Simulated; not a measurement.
# Hybrid functionals on glassy 58SiO2-42ZnO (mol %) (67 atoms)

What does exact exchange change in glassy 58SiO2-42ZnO (mol %) (67 atoms)?

Main program and level: unnamed code; Kohn-Sham DFT, PBE, PAW (set soft_2), plane waves.

Report form: the programs' logs are mostly left out.

### Step 1. The structure

The cell holds 67 atoms: 15 Si, 11 Zn and 41 O. Cell: a = 9.780 Å, b = 9.780 Å, c = 9.780 Å, α = 90.0°, β = 90.0°, γ = 90.0°. 67 atoms (15 Si, 11 Zn, 41 O) placed at random at 3.12 g/cm³, melted at 4000 K for 10 ps at fixed volume with the Morse and Coulomb pair potential with partial charges (Pedone, Malavasi, Menziani, Cormack and Segre, J. Phys. Chem. B 110, 11780 (2006)). Quenched from 4000 K to 300 K at 500 K/ps and fixed volume, held 10 ps at zero pressure.

Before any run, some limits are plain. The quench rate of 500 K/ps far exceeds what a furnace or splat quench reaches, so expect more defects and frozen-in strain than in a real sample. The starting topology of bonds comes from the classical model, and needn't be the one that DFT or experiment would give. The Brillouin zone is sampled at Γ only, in a cell whose shortest periodic width is 10 Å.

### Step 2. Plane-wave single point

The first run fixes the reference, at a cutoff of 420 eV.

Input file input.yaml:

```yaml
crystal:
  lattice:
    - [9.78013, 0.0, 0.0]
    - [0.0, 9.78013, 0.0]
    - [0.0, 0.0, 9.78013]
  atoms:
    - { symbol: Si, position: [0.18596, 0.67517, 0.0858] }
    - { symbol: Si, position: [0.12796, 0.95309, 0.5692] }
    - { symbol: Si, position: [0.063, 0.1654, 0.33331] }
    - { symbol: Si, position: [0.83074, 0.09354, 0.15128] }
    - { symbol: Si, position: [0.48324, 0.26299, 0.90942] }
    - { symbol: Si, position: [0.6722, 0.35615, 0.15254] }
    - { symbol: Si, position: [0.95569, 0.33894, 0.79623] }
    - { symbol: Si, position: [0.43653, 0.29918, 0.36532] }
[... 55 atom lines left out ...]
    - { symbol: O, position: [0.533, 0.87503, 0.99742] }
    - { symbol: O, position: [0.08588, 0.2748, 0.86311] }
    - { symbol: O, position: [0.076, 0.73027, 0.20726] }
    - { symbol: O, position: [0.3529, 0.21061, 0.01279] }
kpoints:
  mp_grid: { grid: [1, 1, 1] }
hamiltonian:
  xc: pbe
scf:
  occupations: { method: fixed }
output:
  forces: true
  stress: true
  populations: true
  dos:
    method: { smearing: { sigma: 0.08 } }
    de: 0.1
    projected: { site_lists: { O: [O], Si: [Si], Zn: [Zn] } }
  eigenvalues: true
  write_density: true
  write_potential: true
  volumetric_format: npy
```

Command:

```
$ dft run input.yaml --threads 4 --pin off --max-ram 8192MiB --backend cpu --events-out ev --progress --plain --runs-dir out
```

Run time: 11 s. Hardware: 4 threads of AMD EPYC 7B13 (Zen 3), shared host; peak memory 1.2 GiB; 35 s of CPU time.

The program notes that the exchange-correlation potential is rough where the density is thin.

Numbers from this run:

```yaml
free_energy: -69352.8959 eV
free_energy_per_atom: -1035.1178 eV/atom
scf_cycles: 10
pressure: 4.551 GPa
r_m_s_force_component: 1.392 eV/Å
longest_force: 4.712 eV/Å
fermi_energy: 3.64 eV
spacing_of_highest_filled_and_lowest_empty_level: 2.331 eV
spilling_of_the_projection: 0.01126
```

The r.m.s. force component of 1.4 eV/Å and the pressure of 4.6 GPa set the scale for the differences below.

### Step 3. Functional HSE06

HSE06 mixes in a quarter of exact exchange at short range, which counters self-interaction, at a higher cost.

This step: Kohn-Sham DFT, HSE06, PAW (set soft_2), plane waves.

Changes to input.yaml since step 2:

```diff
@@ -10,3 +10,3 @@
 hamiltonian:
-  xc: pbe
+  xc: hse06
 scf:
@@ -22,4 +22 @@
   eigenvalues: true
-  write_density: true
-  write_potential: true
-  volumetric_format: npy
```

Wall time 2.3 min (4 threads); peak memory 2.5 GiB; 8.4 min of CPU time.

The program notes that the exchange threshold is loose for the stress and the SCF threshold is loose for the stress.

Forces differ from the reference by 173 meV/Å r.m.s., 12 % of their size; the pressure by -4.3 GPa and the gap by +1.7 eV. It took 2.3 min and 20 cycles; the reference's time can't be set against it, since the two runs asked for unlike analyses.

Read from the output:

| Item | Value |
| --- | --- |
| free energy | -69356.7887 eV |
| free energy per atom | -1035.1760 eV/atom |
| SCF cycles | 20 |
| pressure | 0.2153 GPa |
| r.m.s. force component | 1.343 eV/Å |
| longest force | 4.681 eV/Å |
| Fermi energy | 2.426 eV |
| gap (highest filled to lowest empty level) | 4.059 eV |
| spilling of the projection | 0.01123 |

Length of the force by element and coordination:

```tsv
element	coordination	atoms	mean length of the force (eV/Å)	spread	least	most
O	all	41	1.85	0.954	0.375	4.59
O	2	21	2.09	0.984	0.618	4.59
O	3	19	1.63	0.852	0.375	3.39
O	4	1	0.864	0	0.864	0.864
Si	all	15	3.12	1.13	0.679	4.68
Zn	all	11	1.29	0.394	0.590	2.15
Zn	3	2	1.09	0.120	0.967	1.21
Zn	4	8	1.27	0.411	0.590	2.15
Zn	5	1	1.78	0	1.78	1.78
```

Löwdin charges by element and coordination (they lack the spilled electrons, 0.073 e an atom on average):

```tsv
element	coordination	atoms	mean charge (e)	spread	least	most
O	all	41	-0.948	0.107	-1.29	-0.826
O	2	21	-0.893	0.0861	-1.04	-0.826
O	3	19	-0.991	0.0729	-1.06	-0.852
O	4	1	-1.29	0	-1.29	-1.29
Si	all	15	1.79	0.0295	1.74	1.84
Zn	all	11	1.54	0.018	1.52	1.57
Zn	3	2	1.54	0.0138	1.52	1.55
Zn	4	8	1.54	0.0195	1.52	1.57
Zn	5	1	1.53	0	1.53	1.53
```

States in the cell by windows of 1 eV, zero at the Fermi level; the larger projections on atomic orbitals stand beside the total:

```tsv
from (eV)	to (eV)	total	O p	Zn d
-18	-17	4.0	0.0	0.0
-17	-12	0.0	0.0	0.0
-12	-11	0.7	0.5	0.0
-11	-10	5.2	3.5	0.1
-10	-9	5.6	3.7	0.2
-9	-8	11.8	7.5	1.6
-8	-7	42.1	14.5	23.9
-7	-6	71.5	14.8	53.2
-6	-5	34.0	13.1	17.5
-5	-4	37.8	27.7	5.0
-4	-3	35.9	29.5	2.8
-3	-2	44.6	39.3	2.5
-2	-1	42.0	38.2	1.7
-1	0	22.6	21.2	0.7
0	1	2.3	2.2	0.1
1	3	0.0	0.0	0.0
3	4	0.1	0.0	0.0
4	5	1.9	0.1	0.0
```

The curve was stored every 0.100 eV, coarse against its broadening of 0.08 eV, so these counts are rough.

With fixed occupations the program's Fermi level is the highest filled level; weight inside the gap is the broadening of levels at its edges.

Between -23 and -18 eV lie 78 more states.

The levels nearest the highest filled one (over half full), pooled over k-points and spins:

```tsv
level less the highest filled one (eV)	occupation
-0.508	2
-0.452	2
-0.380	2
-0.255	2
-0.0419	2
0	2
4.06	0
5.30	0
5.81	0
6.08	0
6.38	0
6.58	0
```

### Step 4. Functional r2SCAN (500 eV)

The meta-GGA r2SCAN uses the kinetic energy density as well as the density and its gradient. Besides, the cutoff goes from 420 to 500 eV.

This step: Kohn-Sham DFT, r2SCAN, PAW (set soft_2), plane waves.

Changes to input.yaml since step 3:

```diff
@@ -10,3 +10,3 @@
 hamiltonian:
-  xc: hse06
+  xc: r2scan
 scf:
```

It took 24 s on 4 threads; peak memory 2.4 GiB; 88 s of CPU time.

Forces differ from the reference by 117 meV/Å r.m.s., 8.4 % of their size; the pressure by -4.8 GPa and the gap by +0.50 eV. It took 24 s and 11 cycles; the reference's time can't be set against it, since the two runs asked for unlike analyses.

### Step 5. Functional LDA

LDA has no gradient correction and tends to overbind.

This step: Kohn-Sham DFT, LDA, PAW (set soft_2), plane waves.

Changes to input.yaml since step 4:

```diff
@@ -10,3 +10,3 @@
 hamiltonian:
-  xc: r2scan
+  xc: lda
 scf:
```

The job ended after 9.3 s (4 threads; peak memory 1.1 GiB; 33 s of CPU time).

Forces differ from the reference by 157 meV/Å r.m.s., 11 % of their size; the pressure by -7.6 GPa and the gap by -0.12 eV.

### Step 6. Functional PBE0

PBE0 mixes in a quarter of exact exchange at all ranges.

This step: Kohn-Sham DFT, PBE0, PAW (set soft_2), plane waves.

Changes to input.yaml since step 5:

```diff
@@ -10,3 +10,3 @@
 hamiltonian:
-  xc: lda
+  xc: pbe0
 scf:
```

Run time: 2.1 min. Hardware: 4 threads; peak memory 2.5 GiB; 7.6 min of CPU time.

Forces differ from the reference by 175 meV/Å r.m.s., 13 % of their size; the pressure by -4.5 GPa and the gap by +2.5 eV. It took 2.1 min and 18 cycles; the reference's time can't be set against it, since the two runs asked for unlike analyses.

### Step 7. Functional PBEsol

PBEsol restores the gradient expansion of exchange for slowly varying densities and usually gives shorter bonds in solids than PBE.

This step: Kohn-Sham DFT, PBEsol, PAW (set soft_2), plane waves.

Changes to input.yaml since step 6:

```diff
@@ -10,3 +10,3 @@
 hamiltonian:
-  xc: pbe0
+  xc: pbesol
 scf:
```

Run time: 10 s. Hardware: 4 threads; peak memory 1.2 GiB; 37 s of CPU time.

Forces differ from the reference by 69 meV/Å r.m.s., 5.0 % of their size; the pressure by -3.4 GPa and the gap by -0.048 eV.

### Step 8. Functional B3LYP

B3LYP mixes in a fifth of exact exchange at all ranges, with LYP correlation.

This step: Kohn-Sham DFT, B3LYP, PAW (set soft_2), plane waves.

Changes to input.yaml since step 7:

```diff
@@ -10,3 +10,3 @@
 hamiltonian:
-  xc: pbesol
+  xc: b3lyp
 scf:
```

Run time: 2 min. Hardware: 4 threads; peak memory 2.5 GiB.

Forces differ from the reference by 178 meV/Å r.m.s., 13 % of their size; the pressure by -2.4 GPa and the gap by +2.0 eV. It took 2 min and 18 cycles; the reference's time can't be set against it, since the two runs asked for unlike analyses.

### Step 9. What each setting buys

Each row is set against the plane-wave reference (Kohn-Sham DFT, PBE, PAW (set soft_2), plane waves; r.m.s. force component 1.39 eV/Å). Times are for 4 threads of AMD EPYC 7B13 (Zen 3), shared host. The reference's time includes grids, which some other runs skip.

```tsv
run	Δ force, r.m.s. (meV/Å)	share of r.m.s. force (%)	Δ pressure (GPa)	Δ gap (eV)	cycles	time	host memory (GiB)
reference	-	-	-	-	10	11 s	1.2
functional HSE06	173	12.5	-4.34	1.73	20	2.3 min	2.5
functional r2SCAN (500 eV)	117	8.44	-4.81	0.499	11	24 s	2.4
functional LDA	157	11.3	-7.65	-0.117	11	9.3 s	1.1
functional PBE0	175	12.6	-4.47	2.49	18	2.1 min	2.5
functional PBEsol	69.1	4.96	-3.37	-0.048	11	10 s	1.2
functional B3LYP	178	12.8	-2.44	1.99	18	2 min	2.5
```

### Step 10. What the reference run shows

The comparisons rest on this run, so its electronic structure is set out here.

Neighbours are counted within 2.12 Å (O-Si), 2.50 Å (O-Zn).

Length of the force by element and coordination:

```tsv
element	coordination	atoms	mean length of the force (eV/Å)	spread	least	most
O	all	41	2.01	1.05	0.237	4.71
O	2	21	2.27	1.06	0.629	4.71
O	3	19	1.80	0.963	0.237	3.44
O	4	1	0.785	0	0.785	0.785
Si	all	15	3.08	1.08	0.79	4.58
Zn	all	11	1.25	0.380	0.575	2.14
Zn	3	2	1.07	0.111	0.962	1.18
Zn	4	8	1.25	0.418	0.575	2.14
Zn	5	1	1.58	0	1.58	1.58
```

Löwdin charges by element and coordination (they lack the spilled electrons, 0.074 e an atom on average):

```tsv
element	coordination	atoms	mean charge (e)	spread	least	most
O	all	41	-0.912	0.101	-1.23	-0.796
O	2	21	-0.860	0.0819	-1.00	-0.796
O	3	19	-0.953	0.0689	-1.02	-0.820
O	4	1	-1.23	0	-1.23	-1.23
Si	all	15	1.73	0.0297	1.68	1.77
Zn	all	11	1.49	0.0227	1.46	1.53
Zn	3	2	1.48	0.0161	1.46	1.49
Zn	4	8	1.50	0.0241	1.47	1.53
Zn	5	1	1.49	0	1.49	1.49
```

Density of states as counts of states in windows of 1 eV (from the Fermi level), total and the larger projections:

```tsv
from (eV)	to (eV)	total	O p	Zn d
-14	-11	0.0	0.0	0.0
-11	-10	2.3	1.5	0.0
-10	-9	6.6	4.4	0.1
-9	-8	8.1	5.5	0.3
-8	-7	15.6	10.4	1.6
-7	-6	39.0	18.8	15.6
-6	-5	71.5	18.4	49.4
-5	-4	52.5	22.1	25.7
-4	-3	44.0	31.6	7.8
-3	-2	46.8	38.9	4.7
-2	-1	44.2	39.0	3.0
-1	0	24.4	22.5	1.1
0	1	0.9	0.8	0.0
1	2	0.0	0.0	0.0
2	3	2.0	0.1	0.0
3	4	3.7	0.6	0.0
4	5	8.1	1.3	0.0
```

The curve was stored every 0.10 eV, coarse against its broadening of 0.08 eV, so these counts are rough.

With fixed occupations the program's Fermi level is the highest filled level; weight inside the gap is the broadening of levels at its edges.

Between -21 and -14 eV lie 82 more states.

The levels nearest the highest filled one (over half full), pooled over k-points and spins:

```tsv
level less the highest filled one (eV)	occupation
-0.476	2
-0.430	2
-0.356	2
-0.218	2
-0.0226	2
0	2
2.33	0
3.49	0
3.98	0
4.23	0
4.48	0
4.71	0
```

Valence density in the ac plane at fractional y = 0.089, with atoms of Si and Zn and O within 0.2 Å of it. It is the smooth field of the valence electrons, not physical close to the nuclei.

Ten steps, logarithmic in the rise over the least value, from '0' (0 e/Å³) to '9' (25 e/Å³), each cell a mean:
```
111233211000000000000023432
322222100000000000000001222
873111000000000000000000125
984100000000011000000000126
653100000000122111232110114
221000000000122113785211011
100000000001111114897210000
000000000013321112564200000
000000000137852111221000000
000100000138962112110000000
012221000125642122100000000
024552100012211112100000000
136763100123321111000000000
135652100135421110000000000
123331000134422211000000011
211110000122222221000001233
321110000001111211110012465
421111000000000112332113576
311222110000000024553213455
101232211110000024554201232
000122112210000012333101111
000111001110000001111123321
000122111110000000000134542
101233211110000000000135652
```
Columns run along a (9.8 Å), rows up along c (9.8 Å). Atoms in or near the plane, at fractional coordinates: Si at (0.83, 0.15), Si at (0.26, 0.09), Zn at (0.02, 0.85), Zn at (0.71, 0.73), Zn at (0.45, 0.60), O at (0.12, 0.47), O at (0.94, 0.27).

Electrostatic potential energy in the ac plane at fractional y = 0.089, with atoms of Si and Zn and O within 0.2 Å of it. With pseudopotentials it is smooth inside the atoms' cores, unlike the true potential.

Ten even steps from '0' (-39 eV) to '9' (10 eV), each cell a mean:
```
889877888999999999999996578
457888999999999999999999986
114899999999999999999999962
003799999999999999888999851
225899999999999987545899973
668999999999999984102689997
999999999998888873001589999
999999999875458885213699999
999999999841025888667899999
999999999730015899999999999
998889999852237899999999999
984248999987678999999999999
971017999987889999999999999
873138999973588889999999999
766689999974687668999999998
644689999998886568999999977
555789999999987678999998411
577889999999998898889887200
899888889999999996336523324
999877667899999996224000378
999974103689999999765000279
999971000589999999997312589
999973001689999999998764369
999986445799999999999983149
```
Columns run along a (9.8 Å; values clipped at the 3rd and 97th percentile), rows up along c (9.8 Å). Atoms in or near the plane, at fractional coordinates: Si at (0.83, 0.15), Si at (0.26, 0.09), Zn at (0.02, 0.85), Zn at (0.71, 0.73), Zn at (0.45, 0.60), O at (0.12, 0.47), O at (0.94, 0.27).

Mean Löwdin charges: O -0.91, Si +1.73, Zn +1.49 e (they miss 1.1 % of the electrons, so they add up to more than the cell's charge).

### Step 11. Structure statistics

These statistics describe the geometry on which the runs were made.

Density 3.19 g/cm³, 13.96 Å³ an atom.

g(r), total and by pair (bins of 0.2 Å):

```tsv
r (Å)	total	O-O	O-Si	O-Zn	Si-Si	Si-Zn	Zn-Zn
1.50	1.71	0.00	6.25	0.00	0.00	0.00	0.00
1.70	2.10	0.00	7.66	0.00	0.00	0.00	0.00
1.90	0.84	0.00	0.00	4.19	0.00	0.00	0.00
2.10	0.71	0.00	0.00	3.54	0.00	0.00	0.00
2.30	0.19	0.00	0.00	0.96	0.00	0.00	0.00
2.50	0.86	2.23	0.00	0.00	0.00	0.00	1.00
2.70	1.51	3.73	0.00	0.23	0.00	0.93	0.00
2.90	0.54	0.53	0.00	0.40	0.75	1.91	2.95
3.10	0.77	0.65	0.31	0.51	4.47	1.62	0.00
3.30	0.93	1.01	0.44	0.29	1.57	2.92	2.87
3.50	1.01	1.27	0.88	0.81	0.00	1.30	1.52
3.70	1.12	0.81	1.50	1.46	0.23	0.82	1.33
3.90	1.09	0.47	1.91	1.64	0.43	0.44	0.39
4.10	1.08	0.61	2.12	0.93	0.39	0.81	0.00
4.30	0.99	0.74	1.12	1.33	1.61	0.49	0.66
4.50	0.92	0.61	0.77	1.64	0.83	1.45	0.31
4.70	1.09	1.32	1.07	0.97	0.90	0.62	0.82
```

Bonds by pair of elements; cutoffs follow the first minimum of g(r), held within bounds set by covalent radii, and pairs that aren't listed don't count as bonded:

```tsv
pair A-B	cutoff (Å)	bonds	mean length (Å)	spread (Å)	shortest (Å)	B about A	A about B
O-Si	2.12	60	1.62	0.058	1.52	1.46	4
O-Zn	2.5	43	2.03	0.116	1.85	1.05	3.91
```

How many atoms have how many bonded neighbours:

```tsv
element	mean	2	3	4	5
O	2.51	21	19	1	0
Si	4	0	0	15	0
Zn	3.91	0	2	8	1
```

Oxygen atoms by the number of network formers (Si, P, Ge, B, Al, As, Ga) bound to them:

```tsv
network formers bound to O	O atoms	per cent
0	1	2.4
1	20	48.8
2	20	48.8
```

Network units: each former by its oxygen neighbours and how many of them bridge to another former:

```tsv
former	O neighbours	bridging O	atoms
Si	4	1	1
Si	4	2	5
Si	4	3	7
Si	4	4	2
```

Rings of the network by King's shortest-path rule, up to 12 atoms, one path for each pair of neighbours; H, halogens, alkali and alkaline-earth atoms are left out, and the last column divides by all other atoms, bonded or not:

```tsv
ring size (atoms)	rings	per network atom
4	8	0.119
6	5	0.075
8	21	0.313
10	26	0.388
12	13	0.194
```

For some of the pairs, g(r) has its first main peak near 2.6 Å (O-O), 1.6 Å (O-Si), 2.0 Å (O-Zn) and 3.1 Å (Si-Si). With the cutoffs above, 51 % of O atoms have 2, all Si atoms have 4 and 73 % of Zn atoms have 4 bonded neighbours. Counting bonds to Si alone, not to Zn, 49 % of the oxygens join two of these atoms and 49 % one; 2 % join none. The commonest Si unit has 4 oxygens, 3 of them shared with other formers (7 of 15 atoms). Rings of 10 atoms are the most common (36 % of those counted); sizes run from 4 to 12, where the search stops.

A closer look about Zn21, which has 3 bonded neighbours where the commonest count for Zn is 4: 10 atoms, nearest first, numbered in the order of the input, with positions taken from that point.

```tsv
atom	x	y	z	distance (Å)	bonds	Löwdin charge (e)	Fx	Fy	Fz (eV/Å)
Zn21	0.00	0.00	0.00	0.00	3	1.46	-0.88	-0.54	-0.57
O53	-0.04	0.54	1.85	1.93	3	-1.00	0.09	1.57	-1.24
O39	-0.61	-1.73	-0.76	1.99	3	-1.02	-0.14	1.59	-0.35
O61	-0.76	1.81	-0.38	2.00	4	-1.23	0.42	-0.66	-0.07
O47	1.40	-0.46	-2.40	2.82	2	-0.98	-2.34	0.74	0.18
Zn24	0.01	2.53	1.37	2.88	4	1.47	0.72	1.23	0.10
Zn19	-0.34	-1.21	-2.67	2.95	4	1.51	0.49	-1.09	-0.57
Zn26	-1.32	1.86	-2.34	3.26	4	1.48	0.69	0.82	-0.26
Si13	-0.46	-0.05	3.25	3.28	4	1.71	1.27	-2.78	0.74
Si15	-0.66	-3.32	-0.34	3.40	4	1.76	-0.12	0.82	-1.57
```

The column of bonds counts only the pairs O-Si within 2.12 Å, O-Zn within 2.50 Å; other neighbours, such as metal atoms beside each other in a compound, aren't counted, and periodic images can show an atom twice.

### Step 12. Summary of results

```json
{
 "free energy per atom": "-1035.1178 eV/atom",
 "pressure": "4.551 GPa",
 "r.m.s. force component": "1.392 eV/Å",
 "gap (highest filled to lowest empty level)": "2.331 eV",
 "wall time of the 7 DFT runs": "7.3 min"
}
```

**Reading.** In order of size, the gap is 2.21 eV (LDA), 2.28 eV (PBEsol), 2.33 eV (PBE), 2.83 eV (r2SCAN), 4.06 eV (HSE06), 4.32 eV (B3LYP) and 4.82 eV (PBE0). Among the changes of functional, dispersion, potentials or spin set against this reference, functional B3LYP moves the forces most, by 178 meV/Å r.m.s. (13 %). The gap changes by +1.73 eV with HSE06.

Between filled and empty levels lie 2.33 eV (at Γ alone); a semilocal functional tends to put such gaps too low. In a disordered cell it changes from sample to sample, and tail or defect levels can set it. With the cutoffs above, 51 % of O atoms have 2, all Si atoms have 4 and 73 % of Zn atoms have 4 bonded neighbours.

What to keep in mind: The force components of 1.4 eV/Å r.m.s. hold both thermal displacement and the mismatch between the potential that made the cell and DFT. The stress is far from hydrostatic: its diagonal is 5.6, 2.5, 5.5 GPa, compression counted positive. The pressure of 4.6 GPa is that of one thermal frame, in which the classical model's bond lengths enter as well as the volume, without the kinetic term.

[Logs are printed without paths, hosts, clocks, repeated set-up lines and the standing remarks that a program may print on its own settings, such as how far it seeks lower states.]

[Hosts, paths, dates, database ids (printed as entryN), source tags and the programs' standing remarks are cut or masked in the printed files.]
